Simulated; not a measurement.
## V_O in SiO2 (P3_221), charge +2

How does the lattice of SiO2 (P3_221) respond to V_O at charge +2, and which states lie at the filling edge? The model is a cell of 72 host atoms with 1 O taken out.

Method: plane-wave PAW DFT, PBEsol; relaxation and single points of a defect supercell at fixed charge in a uniform background.

## Step 1: Starting point

The cell holds 71 atoms: 24 Si and 47 O. Its edges and angles: a = 9.896 Å, b = 9.896 Å, c = 10.882 Å, α = 90.0°, β = 90.0°, γ = 120.0°. It derives from SiO2 (space group P3_221). Nearest the centre at fractional (0.294, 0.427, 0.441): Si10 at 1.62 Å, Si20 at 1.62 Å, O16 at 2.63 Å, O24 at 2.64 Å, O6 at 2.64 Å, O26 at 2.65 Å, O4 at 2.67 Å, O14 at 2.67 Å. The cell carries charge +2.

Structure file:

```xyz
71
Lattice="9.8965 0.0000 0.0000 -4.9482 8.5706 0.0000 0.0000 0.0000 10.8825" Properties=species:S:1:pos:R:3 pbc="T T T"
Si   -1.1635    2.0152    1.8137
Si    1.3106    2.2701    0.0000
Si    2.3270    0.0000    3.6275
O    -1.0939    3.1405    2.9817
O     0.3013    1.7677    1.1679
O     1.3802    1.1448    4.2733
O     2.7754    2.5176    0.6458
O     3.2668    0.6229    2.4595
Si   -1.1635    2.0152    7.2550
Si    1.3106    2.2701    5.4412
Si    2.3270    0.0000    9.0687
O    -1.0939    3.1405    8.4229
O     0.7926    3.6624   10.2367
O     0.3013    1.7677    6.6092
O     1.3802    1.1448    9.7145
O     2.7754    2.5176    6.0870
O     3.2668    0.6229    7.9008
Si   -3.6376    6.3005    1.8137
Si   -1.1635    6.5554    0.0000
Si   -0.1471    4.2853    3.6275
O    -3.5680    7.4258    2.9817
O    -1.6815    7.9477    4.7954
O    -2.1728    6.0530    1.1679
O    -1.0939    5.4301    4.2733
O     0.3013    6.8029    0.6458
O     0.7926    4.9082    2.4595
Si   -3.6376    6.3005    7.2550
Si   -1.1635    6.5554    5.4412
Si   -0.1471    4.2853    9.0687
O    -3.5680    7.4258    8.4229
O    -1.6815    7.9477   10.2367
O    -2.1728    6.0530    6.6092
O    -1.0939    5.4301    9.7145
O     0.3013    6.8029    6.0870
O     0.7926    4.9082    7.9008
Si    3.7848    2.0152    1.8137
Si    6.2589    2.2701    0.0000
Si    7.2752    0.0000    3.6275
O     3.8543    3.1405    2.9817
O     5.7409    3.6624    4.7954
O     5.2495    1.7677    1.1679
O     6.3284    1.1448    4.2733
O     7.7236    2.5176    0.6458
O     8.2150    0.6229    2.4595
Si    3.7848    2.0152    7.2550
Si    6.2589    2.2701    5.4412
Si    7.2752    0.0000    9.0687
O     3.8543    3.1405    8.4229
O     5.7409    3.6624   10.2367
O     5.2495    1.7677    6.6092
O     6.3284    1.1448    9.7145
O     7.7236    2.5176    6.0870
O     8.2150    0.6229    7.9008
Si    1.3106    6.3005    1.8137
Si    3.7848    6.5554    0.0000
Si    4.8011    4.2853    3.6275
O     1.3802    7.4258    2.9817
O     3.2668    7.9477    4.7954
O     2.7754    6.0530    1.1679
O     3.8543    5.4301    4.2733
O     5.2495    6.8029    0.6458
O     5.7409    4.9082    2.4595
Si    1.3106    6.3005    7.2550
Si    3.7848    6.5554    5.4412
Si    4.8011    4.2853    9.0687
O     1.3802    7.4258    8.4229
O     3.2668    7.9477   10.2367
O     2.7754    6.0530    6.6092
O     3.8543    5.4301    9.7145
O     5.2495    6.8029    6.0870
O     5.7409    4.9082    7.9008
```

Known beforehand: the electronic dielectric constant, (2.49, 2.49, 2.52), and the static one, (4.63, 4.63, 4.85), computed on the host (DFPT, PBEsol).

The cell's shortest repeat is 9.9 Å.

## Step 2: Relaxing the atoms, PBEsol

Each atom starts 0.05 Å or so off its site in a random direction. Forces are taken at one point at (¼, ¼, ¼). The cell holds 2 electrons fewer than the neutral one, with a uniform background that keeps it neutral on the whole.

File qp2.relax/input.yaml:

```yaml
crystal:
  lattice:
    - [4.94823701, 0.0, 0.0]
    - [-2.4741185, 4.28529895, 0.0]
    - [0.0, 0.0, 5.44124108]
  atoms:
    - { symbol: Si, position: [0.0, 0.47026278, 0.33333333] }
    - { symbol: Si, position: [0.52973722, 0.52973722, 0.0] }
    - { symbol: Si, position: [0.47026278, 0.0, 0.66666667] }
    - { symbol: O, position: [0.14535761, 0.73286517, 0.54798097] }
    - { symbol: O, position: [0.58750755, 0.85464239, 0.8813143] }
    - { symbol: O, position: [0.26713483, 0.41249245, 0.21464764] }
    - { symbol: O, position: [0.41249245, 0.26713483, 0.78535236] }
    - { symbol: O, position: [0.85464239, 0.58750755, 0.1186857] }
    - { symbol: O, position: [0.73286517, 0.14535761, 0.45201903] }
  supercell: [2, 2, 2]
  defects: [{ vacancy: 4 }]
total_charge: 2
basis:
  ecutwfc: 420
  xc_grid: 2
hamiltonian:
  xc: pbesol
  pseudopotentials: { kind: paw, paw: { folder: soft_1 }, xc_functional: pbe }
kpoints:
  mp_grid: { grid: [1, 1, 1], shift: [0.25, 0.25, 0.25] }
scf:
  occupations: { method: fixed }
  max_iter: 100
output:
  forces: true
  charged_corrections: { epsilon: [2.49, 2.49, 2.52], static_epsilon: [4.63, 4.63, 4.85] }
relax:
  f_tol: 0.02
  max_steps: 80
  random_displacement: { amplitude: 0.05, seed: 6571 }
checkpoint:
  write: "../qp2.relax.run"
  compress: false
  write_wavefunctions: true
  write_every: 100000
```

Run with:

```console
> dft run input.yaml --threads 4 --pin off --max-ram 7536MiB --backend cpu --events-out ev --progress --plain --runs-dir out
```

Numbers of over 12 decimals in the logs are rounded to 6 here.

The log of the run:

```text
[... repeated set-up lines and file paths are left out, and long positions are rounded to six places ...]
Engine: dft, aarch64-unknown-linux-gnu
Pseudopotentials: kind: paw
Pseudopotential: Si, paw, valence charge 4, recommended cutoff 420 eV (normal), soft_1/Si.paw
Pseudopotential: O, paw, valence charge 6, recommended cutoff 420 eV (normal), soft_1/O.paw
Functional definition: PBEsol
  exchange = pbesol_x
  correlation = pbesol_c
Crystal: 71 atoms, lattice volume = 923.038 Å³
Basis set: ecut = 420 eV, 18049 PW (Γ), exchange–correlation on 144×144×150 points (8 copies of the dense FFT grid, shifted against one another)
Bands: 259, of which v1, the nominal top of the filled ones, is band 188 counted from 1 (187 counted from 0)
Symmetry: 1 space group operations
k-points: 1
Non-local potential: Si, projectors of the file, l = 0: 2, l = 1: 2, l = 2: 1
Non-local potential: O, projectors of the file, l = 0: 2, l = 1: 2, l = 2: 1
PAW form: soft (Blöchl's): semilocal exchange-correlation on the pseudo side does not see the compensation charge
PAW frozen core: Si, regenerated for the run's functional, and the local potential with it (the file was generated under x = pbe(κ = 0.804, μ = 0.219515), c = pbe(β = 0.066725))
PAW frozen core: O, regenerated for the run's functional, and the local potential with it (the file was generated under x = pbe(κ = 0.804, μ = 0.219515), c = pbe(β = 0.066725))
PAW one-centre angular grid: Si, 110 points (default); XC on 64 Gauss nodes
PAW one-centre angular grid: O, 110 points (default); XC on 64 Gauss nodes
Initial density: superposition of atomic densities (chi_scale 0.1, normalization cell, long waves kept (reshape's long-wave potential 0.17 eV rms))
Initial wavefunctions: pseudopotential atomic-orbital guess
Functional: x = pbesol(κ = 0.804, μ = 0.123457), c = pbesol(β = 0.046)
SCF iter   1: F=—  HF=-41400.789656 eV  |F-HF|=—  |Δ(HF+E_count)|=         —  Δρ=1.32e-1  dr2=1.53e2  ethr=3.10e-3  ⟨swp⟩=5.0  Hψ=850  notcnv=0  defer=69
preconditioner: auto → Resta (q_TF=auto, 2.349 Å⁻¹)  ε∞=2.8  [insulator: Δε(μ)=3.125 eV  Ē_g=17.743 eV  n_scr=212 (ndim 8)  ℏωp=23.7 eV  f_vac=0.006  ε∞_Penn≈2.8]
SCF iter   2: F=—  HF=-41359.120896 eV  |F-HF|=—  |Δ(HF+E_count)|=    4.17e1  Δρ=5.08e-2  dr2=1.85e1  ethr=3.10e-3  ⟨swp⟩=5.0  Hψ=607  notcnv=0  defer=69
SCF iter   3: F=—  HF=-41359.759471 eV  |F-HF|=—  |Δ(HF+E_count)|=   6.39e-1  Δρ=3.18e-2  dr2=1.04e1  ethr=3.10e-3  ⟨swp⟩=3.0  Hψ=466  notcnv=0  defer=69
SCF iter   4: F=—  HF=-41357.829370 eV  |F-HF|=—  |Δ(HF+E_count)|=    1.93e0  Δρ=1.49e-2  dr2=2.60e0  ethr=2.76e-3  ⟨swp⟩=4.0  Hψ=359  notcnv=0  defer=69
SCF iter   5: F=—  HF=-41358.652601 eV  |F-HF|=—  |Δ(HF+E_count)|=   8.23e-1  Δρ=2.57e-2  dr2=1.36e1  ethr=6.93e-4  ⟨swp⟩=3.0  Hψ=285  notcnv=0  defer=69  recentre
SCF iter   6: F=—  HF=-41357.699745 eV  |F-HF|=—  |Δ(HF+E_count)|=   9.53e-1  Δρ=9.64e-3  dr2=8.36e-1  ethr=6.93e-4  ⟨swp⟩=3.0  Hψ=295  notcnv=0  defer=69
SCF iter   7: F=—  HF=-41357.754691 eV  |F-HF|=—  |Δ(HF+E_count)|=   5.49e-2  Δρ=2.12e-2  dr2=8.86e0  ethr=2.22e-4  ⟨swp⟩=2.0  Hψ=400  notcnv=0  defer=69  recentre
SCF iter   8: F=—  HF=-41357.692641 eV  |F-HF|=—  |Δ(HF+E_count)|=   6.20e-2  Δρ=6.25e-3  dr2=9.01e-1  ethr=2.22e-4  ⟨swp⟩=2.0  Hψ=294  notcnv=0  defer=69
SCF iter   9: F=—  HF=-41357.637427 eV  |F-HF|=—  |Δ(HF+E_count)|=   5.52e-2  Δρ=3.61e-3  dr2=1.96e-1  ethr=2.22e-4  ⟨swp⟩=1.0  Hψ=192  notcnv=0  defer=69
SCF iter  10: F=—  HF=-41357.644619 eV  |F-HF|=—  |Δ(HF+E_count)|=   7.19e-3  Δρ=3.95e-3  dr2=3.75e-1  ethr=5.22e-5  ⟨swp⟩=2.0  Hψ=268  notcnv=0  defer=69
SCF iter  11: F=—  HF=-41357.643895 eV  |F-HF|=—  |Δ(HF+E_count)|=   7.24e-4  Δρ=1.74e-2  dr2=6.15e0  ethr=5.22e-5  ⟨swp⟩=2.0  Hψ=197  notcnv=0  defer=69  recentre
SCF iter  12: F=—  HF=-41357.678594 eV  |F-HF|=—  |Δ(HF+E_count)|=   3.47e-2  Δρ=5.17e-3  dr2=8.10e-1  ethr=5.22e-5  ⟨swp⟩=3.0  Hψ=195  notcnv=0  defer=69
SCF iter  13: F=—  HF=-41357.625563 eV  |F-HF|=—  |Δ(HF+E_count)|=   5.30e-2  Δρ=2.64e-3  dr2=1.68e-1  ethr=5.22e-5  ⟨swp⟩=3.0  Hψ=195  notcnv=0  defer=69
SCF iter  14: F=—  HF=-41357.620763 eV  |F-HF|=—  |Δ(HF+E_count)|=   4.80e-3  Δρ=1.85e-3  dr2=6.52e-2  ethr=4.46e-5  ⟨swp⟩=1.0  Hψ=267  notcnv=0  defer=69
SCF iter  15: F=—  HF=-41357.620273 eV  |F-HF|=—  |Δ(HF+E_count)|=   4.90e-4  Δρ=1.94e-3  dr2=9.55e-2  ethr=1.73e-5  ⟨swp⟩=1.0  Hψ=192  notcnv=0  defer=69
SCF iter  16: F=—  HF=-41357.619069 eV  |F-HF|=—  |Δ(HF+E_count)|=   1.20e-3  Δρ=1.53e-3  dr2=3.67e-2  ethr=1.73e-5  ⟨swp⟩=1.0  Hψ=192  notcnv=0  defer=68
SCF iter  17: F=—  HF=-41357.618722 eV  |F-HF|=—  |Δ(HF+E_count)|=   3.47e-4  Δρ=1.66e-3  dr2=6.80e-2  ethr=9.77e-6  ⟨swp⟩=1.0  Hψ=192  notcnv=0  defer=67
SCF iter  18: F=—  HF=-41357.617388 eV  |F-HF|=—  |Δ(HF+E_count)|=   1.33e-3  Δρ=1.11e-3  dr2=1.92e-2  ethr=9.77e-6  ⟨swp⟩=1.0  Hψ=192  notcnv=0  defer=67
SCF iter  19: F=—  HF=-41357.616442 eV  |F-HF|=—  |Δ(HF+E_count)|=   9.46e-4  Δρ=6.01e-4  dr2=4.62e-3  ethr=5.11e-6  ⟨swp⟩=1.0  Hψ=192  notcnv=0  defer=67
SCF iter  20: F=—  HF=-41357.617163 eV  |F-HF|=—  |Δ(HF+E_count)|=   7.22e-4  Δρ=1.84e-3  dr2=8.29e-2  ethr=1.23e-6  ⟨swp⟩=2.0  Hψ=335  notcnv=0  defer=68
SCF iter  21: F=—  HF=-41357.616030 eV  |F-HF|=—  |Δ(HF+E_count)|=   1.13e-3  Δρ=3.14e-3  dr2=1.71e-1  ethr=1.23e-6  ⟨swp⟩=2.0  Hψ=287  notcnv=0  defer=67
SCF iter  22: F=—  HF=-41357.614945 eV  |F-HF|=—  |Δ(HF+E_count)|=   1.09e-3  Δρ=3.37e-4  dr2=2.71e-3  ethr=1.23e-6  ⟨swp⟩=2.0  Hψ=193  notcnv=0  defer=67
SCF iter  23: F=—  HF=-41357.614891 eV  |F-HF|=—  |Δ(HF+E_count)|=   5.43e-5  Δρ=1.10e-4  dr2=3.07e-4  ethr=7.20e-7  ⟨swp⟩=1.0  Hψ=192  notcnv=0  defer=67
SCF iter  24: F=—  HF=-41357.614880 eV  |F-HF|=—  |Δ(HF+E_count)|=   1.02e-5  Δρ=1.02e-4  dr2=1.82e-4  ethr=8.18e-8  ⟨swp⟩=1.0  Hψ=192  notcnv=0  defer=67
SCF iter  25: F=-41357.614873 eV  HF=-41357.614877 eV  |F-HF|=3.79e-6  |Δ(HF+E_count)|=   3.35e-6  Δρ=2.05e-5  dr2=4.89e-6  ethr=2.66e-9  ⟨swp⟩=4.0  Hψ=812  notcnv=0
SCF 1 converged in 25 iterations: F = -41357.614873 eV  dr2 = 4.89e-6
  greatest PAW one-centre occupation: 0.864 electrons in one spin orbital (limit 2), on the O atom at site 13 (counted from 0), in its partial waves of l = 0
relax step   1: F+E_penalty+E_count = -41357.61487332 eV  Δ(F+E_penalty+E_count) = +0.000e0 eV  max|allowed force component| = 3.635e0 eV/Å  Δτ_max = 0.0000 Å  (25 SCF iters, dr2 threshold 1.00e-5 eV, accepted)
[... the SCF cycles and remarks between the steps are left out from here to the last step ...]
relax step   2: F+E_penalty+E_count = -41359.37179461 eV  Δ(F+E_penalty+E_count) = -1.757e0 eV  max|allowed force component| = 2.782e0 eV/Å  Δτ_max = 0.0808 Å  (14 SCF iters, dr2 threshold 1.00e-4 eV, accepted)
relax step   3: F+E_penalty+E_count = -41361.59018953 eV  Δ(F+E_penalty+E_count) = -2.218e0 eV  max|allowed force component| = 2.458e0 eV/Å  Δτ_max = 0.1981 Å  (6 SCF iters, dr2 threshold 1.00e-4 eV, accepted)
relax step   4: F+E_penalty+E_count = -41362.57593227 eV  Δ(F+E_penalty+E_count) = -9.857e-1 eV  max|allowed force component| = 1.151e0 eV/Å  Δτ_max = 0.2000 Å  (6 SCF iters, dr2 threshold 1.00e-4 eV, accepted)
relax step   5: F+E_penalty+E_count = -41362.93291354 eV  Δ(F+E_penalty+E_count) = -3.570e-1 eV  max|allowed force component| = 7.721e-1 eV/Å  Δτ_max = 0.2000 Å  (7 SCF iters, dr2 threshold 1.00e-4 eV, accepted)
relax step   6: F+E_penalty+E_count = -41363.15592076 eV  Δ(F+E_penalty+E_count) = -2.230e-1 eV  max|allowed force component| = 5.972e-1 eV/Å  Δτ_max = 0.2000 Å  (6 SCF iters, dr2 threshold 1.00e-4 eV, accepted)
relax step   7: F+E_penalty+E_count = -41363.39328572 eV  Δ(F+E_penalty+E_count) = -2.374e-1 eV  max|allowed force component| = 4.512e-1 eV/Å  Δτ_max = 0.1946 Å  (6 SCF iters, dr2 threshold 1.00e-4 eV, accepted)
relax step   8: F+E_penalty+E_count = -41363.65656981 eV  Δ(F+E_penalty+E_count) = -2.633e-1 eV  max|allowed force component| = 5.118e-1 eV/Å  Δτ_max = 0.1941 Å  (6 SCF iters, dr2 threshold 1.00e-4 eV, accepted)
relax step   9: F+E_penalty+E_count = -41363.66168459 eV  Δ(F+E_penalty+E_count) = -5.115e-3 eV  max|allowed force component| = 1.448e0 eV/Å  Δτ_max = 0.1967 Å  (6 SCF iters, dr2 threshold 1.00e-4 eV, accepted)
relax step  10: F+E_penalty+E_count = -41363.83920715 eV  Δ(F+E_penalty+E_count) = -1.775e-1 eV  max|allowed force component| = 4.257e-1 eV/Å  Δτ_max = 0.2000 Å  (6 SCF iters, dr2 threshold 1.00e-4 eV, accepted)
relax step  11: F+E_penalty+E_count = -41363.90360827 eV  Δ(F+E_penalty+E_count) = -6.440e-2 eV  max|allowed force component| = 1.286e-1 eV/Å  Δτ_max = 0.0635 Å  (6 SCF iters, dr2 threshold 1.57e-5 eV, accepted)
relax step  12: F+E_penalty+E_count = -41363.90760655 eV  Δ(F+E_penalty+E_count) = -3.998e-3 eV  max|allowed force component| = 4.886e-2 eV/Å  Δτ_max = 0.0310 Å  (6 SCF iters, dr2 threshold 1.43e-6 eV, accepted)
SCF iter   1: F=—  HF=-41363.911285 eV  |F-HF|=—  |Δ(HF+E_count)|=         —  Δρ=1.01e-3  dr2=6.18e-3  ethr=1.65e-5  ⟨swp⟩=6.0  Hψ=575  notcnv=0  defer=69
SCF iter   2: F=—  HF=-41363.909584 eV  |F-HF|=—  |Δ(HF+E_count)|=   1.70e-3  Δρ=5.37e-4  dr2=1.78e-3  ethr=1.64e-6  ⟨swp⟩=2.0  Hψ=398  notcnv=0  defer=69
SCF iter   3: F=—  HF=-41363.909183 eV  |F-HF|=—  |Δ(HF+E_count)|=   4.01e-4  Δρ=1.70e-4  dr2=1.78e-4  ethr=4.73e-7  ⟨swp⟩=2.0  Hψ=381  notcnv=0  defer=69
SCF iter   4: F=—  HF=-41363.909161 eV  |F-HF|=—  |Δ(HF+E_count)|=   2.19e-5  Δρ=4.85e-5  dr2=1.14e-5  ethr=4.72e-8  ⟨swp⟩=2.0  Hψ=379  notcnv=0  defer=67
SCF iter   5: F=—  HF=-41363.908096 eV  |F-HF|=—  |Δ(HF+E_count)|=   1.07e-3  Δρ=1.54e-5  dr2=1.92e-6  ethr=3.04e-9  ⟨swp⟩=2.0  Hψ=379  notcnv=0  defer=67
SCF iter   6: F=—  HF=-41363.908096 eV  |F-HF|=—  |Δ(HF+E_count)|=   1.70e-8  Δρ=6.60e-6  dr2=3.46e-7  ethr=5.12e-10  ⟨swp⟩=2.0  Hψ=379  notcnv=0  defer=67
SCF iter   7: F=-41363.908096 eV  HF=-41363.908096 eV  |F-HF|=4.99e-8  |Δ(HF+E_count)|=   5.79e-8  Δρ=1.89e-6  dr2=3.84e-8  ethr=2.66e-11  ⟨swp⟩=5.0  Hψ=882  notcnv=0
SCF 13 converged in 7 iterations: F = -41363.908096 eV  dr2 = 3.84e-8
relax step  13: F+E_penalty+E_count = -41363.90809597 eV  Δ(F+E_penalty+E_count) = -4.894e-4 eV  max|allowed force component| = 1.073e-2 eV/Å  Δτ_max = 0.0154 Å  (7 SCF iters, accepted)
NSCF: frozen V_eff on 1 k-points
the band table was solved once a step of the walk had ended and its energy, with any forces and stress, was formed, with the checks that follow a solve (1380 applications of the Hamiltonian). They found nothing against the state; [...]
SCF converged after 7 iterations
Free energy (F): -41363.908096 eV
Harris-Foulkes:  -41363.908096 eV  (|F-HF|=4.99e-8)
Internal energy: -41363.908096 eV  (E = F + TS)
E sigma→0 (E₀):  -41363.908096 eV
Fermi energy:    2.245955 eV
--- Per-component energies (eV) ---
  E_band       = -1752.711024
  E_kinetic    = 9088.760683
  E_local      = -23885.296235  (includes V_loc(G=0)·N_el)
  E_nonlocal   = 3000.822754
  E_hartree    = 8798.228176
  E_xc         = -4669.061538
  E_vxc        = -5416.668131  (∫ρ·V_xc dr)
  E_paw        = -19373.132729  (= ΣΔE_a)
  E_vpaw       = -2136.823697  (= ΣTr[D̂ρ^β])
  E_aug_tail   = 0.038977  (compensation charges beyond the density's cutoff)
  E_ewald      = -14326.684173
  E_core_change = 2.415989  (= ΣΔE_core)
  E_smearing   = -0.000000  (= −TS)
  E_closure    = -0.000000  (closes the sum)
  E_deformation_potential = 23.121308  (in the stress; not in F)
  Σ components = -41363.908096   (vs F -41363.908096, Δ=0.00e0)
--- Forces (eV/Å), atoms counted from 1 ---
  atom   1  Si     0.00178735     0.00302911    -0.00188869
  atom   2  Si     0.00133335     0.00296205    -0.00104254
  [... 1 atom left out ...]
  atom   4  O     -0.00055021    -0.00280619    -0.00212628
  [... 1 atom left out ...]
  atom   6  O     -0.00028274     0.00022194     0.00159009
  [... 3 atoms left out ...]
  atom  10  Si     0.00105633     0.00123728    -0.00227377
  [... 3 atoms left out ...]
  atom  14  O     -0.01073325     0.00031430     0.00588010
  [... 1 atom left out ...]
  atom  16  O      0.00286965     0.00063109     0.00110227
  [... 3 atoms left out ...]
  atom  20  Si     0.00102793    -0.00141459    -0.00111582
  [... 3 atoms left out ...]
  atom  24  O     -0.00170589     0.00352553     0.00230211
  [... 1 atom left out ...]
  atom  26  O     -0.00184846     0.00043593    -0.00132220
  [... 8 atoms left out ...]
  atom  35  O     -0.00074671    -0.00331715     0.00176105
  [... 16 atoms left out ...]
  atom  52  O      0.00314455     0.00261984     0.00345585
  [... 19 atoms left out ...]
  max |Σ_I F_I| component: 1.11e-4 eV/Å
--- Charged-cell corrections in eV (Makov–Payne, q = +2.000 e, ε = [4.630, 4.630, 4.850]) ---
  F (periodic)     = -41363.908096  (uncorrected; the corrections below are reported, never added to it)
  E_corr1          = +1.786605  (monopole, q²α_M/2ε̄L, of the cell on which ε is isotropic)
  F Makov-Payne    = -41362.121491  (F + E_corr1; no measured alignment; for a localised charge, not one spread in a band: unchecked)
  no potential alignment in this run, which stands beside a crystal: run the host's input off dft write-host-input, and read the two finished runs by dft place-levels (neither reads a slab, a wire or a sheet, whose cell leaves a vacuum)
--- Band table (eV) ---
  k-point 0: bands = ["-17.6833", "-17.4209", "-16.8954", "-16.7761", [... 251 left out ...] "13.6986", "13.7347", "13.7887", "13.8490"]
--- Relaxed structure (13 steps of the walk, 13 accepted, 0 SCFs on fresh bases) ---
  F+E_penalty+E_count = -41363.90809597 eV   max|allowed force component| = 1.073e-2 eV/Å
  atoms:
    - { symbol: Si, position: [0.010487, 0.246057, 0.161376] }
    - { symbol: Si, position: [0.274412, 0.267901, 0.001089] }
    [... 1 atom left out ...]
    - { symbol: O, position: [0.068404, 0.400412, 0.249629] }
    [... 1 atom left out ...]
    - { symbol: O, position: [0.206693, 0.144038, 0.384654] }
    [... 3 atoms left out ...]
    - { symbol: Si, position: [0.244599, 0.198146, 0.523083] }
    [... 3 atoms left out ...]
    - { symbol: O, position: [0.121080, 0.205081, 0.605918] }
    [... 1 atom left out ...]
    - { symbol: O, position: [0.414062, 0.263647, 0.573599] }
    [... 3 atoms left out ...]
    - { symbol: Si, position: [0.195692, 0.581402, 0.251546] }
    [... 3 atoms left out ...]
    - { symbol: O, position: [0.196250, 0.662349, 0.378468] }
    [... 1 atom left out ...]
    - { symbol: O, position: [0.362753, 0.604496, 0.212966] }
    [... 8 atoms left out ...]
    - { symbol: O, position: [0.351816, 0.569300, 0.717243] }
    [... 16 atoms left out ...]
    - { symbol: O, position: [0.924418, 0.300817, 0.565604] }
    [... 19 atoms left out ...]
```

Elapsed: 2.6 min, on 4 threads of Arm Neoverse V1, shared host; peak memory 1.6 GiB; 9.9 min of CPU time.

The steps of the relaxation:

| step | energy less that of the first step (eV) | largest force component (eV/Å) |
| --- | --- | --- |
| 1 | 0.0000 | 3.6355 |
| 2 | -1.7569 | 2.7823 |
| 3 | -3.9753 | 2.4581 |
| 4 | -4.9611 | 1.1511 |
| 5 | -5.3180 | 0.7721 |
| 6 | -5.5410 | 0.5972 |
| 7 | -5.7784 | 0.4512 |
| 8 | -6.0417 | 0.5118 |
| 9 | -6.0468 | 1.4485 |
| 10 | -6.2243 | 0.4257 |
| 11 | -6.2887 | 0.1286 |
| 12 | -6.2927 | 0.0489 |
| 13 | -6.2932 | 0.0107 |

The atoms that moved most (Å, from the sites as typed, ahead of the random displacement, the mean shift of all atoms taken out):

| atom | dx | dy | dz | length |
| --- | --- | --- | --- | --- |
| Si20 | -0.791 | 0.696 | -0.890 | 1.379 |
| Si10 | 0.132 | -0.574 | 0.251 | 0.640 |
| O23 | 0.291 | -0.165 | 0.303 | 0.451 |
| O4 | -0.208 | 0.289 | -0.265 | 0.444 |
| O24 | -0.239 | 0.245 | -0.155 | 0.376 |
| O31 | -0.242 | -0.166 | 0.232 | 0.374 |
| O26 | -0.192 | 0.271 | -0.142 | 0.361 |
| O16 | 0.020 | -0.260 | 0.155 | 0.303 |

The largest force component ends at 0.0107 eV/Å, within the tolerance of 0.02 eV/Å. The energy fell by 6.29 eV, counted from the randomly displaced start.

The atoms nearest to the centre after the run:

| atom | distance (Å) |
| --- | --- |
| Si10 | 2.254 |
| O6 | 2.561 |
| O14 | 2.690 |
| O16 | 2.840 |
| O26 | 2.913 |
| O4 | 2.962 |
| Si20 | 2.997 |
| O24 | 3.007 |

Among the atoms that came to bonding distance: Si20–O23 1.82 Å (from 3.64).

(Continued in part 2 of 2.)

[Logs are printed without paths, hosts, clocks, repeated set-up lines and the standing remarks that a program may print on its own settings, such as how far it seeks lower states.]

[Hosts, paths, dates, database ids (printed as entryN), source tags and the programs' standing remarks are cut or masked in the printed files.]

[A defect's name tells the site on which it was built; relaxed atoms can leave that site.]

[For some hosts the program warned that the k-mesh of the response run may be too coarse for force constants and the static dielectric constant; such warnings are not shown here.]
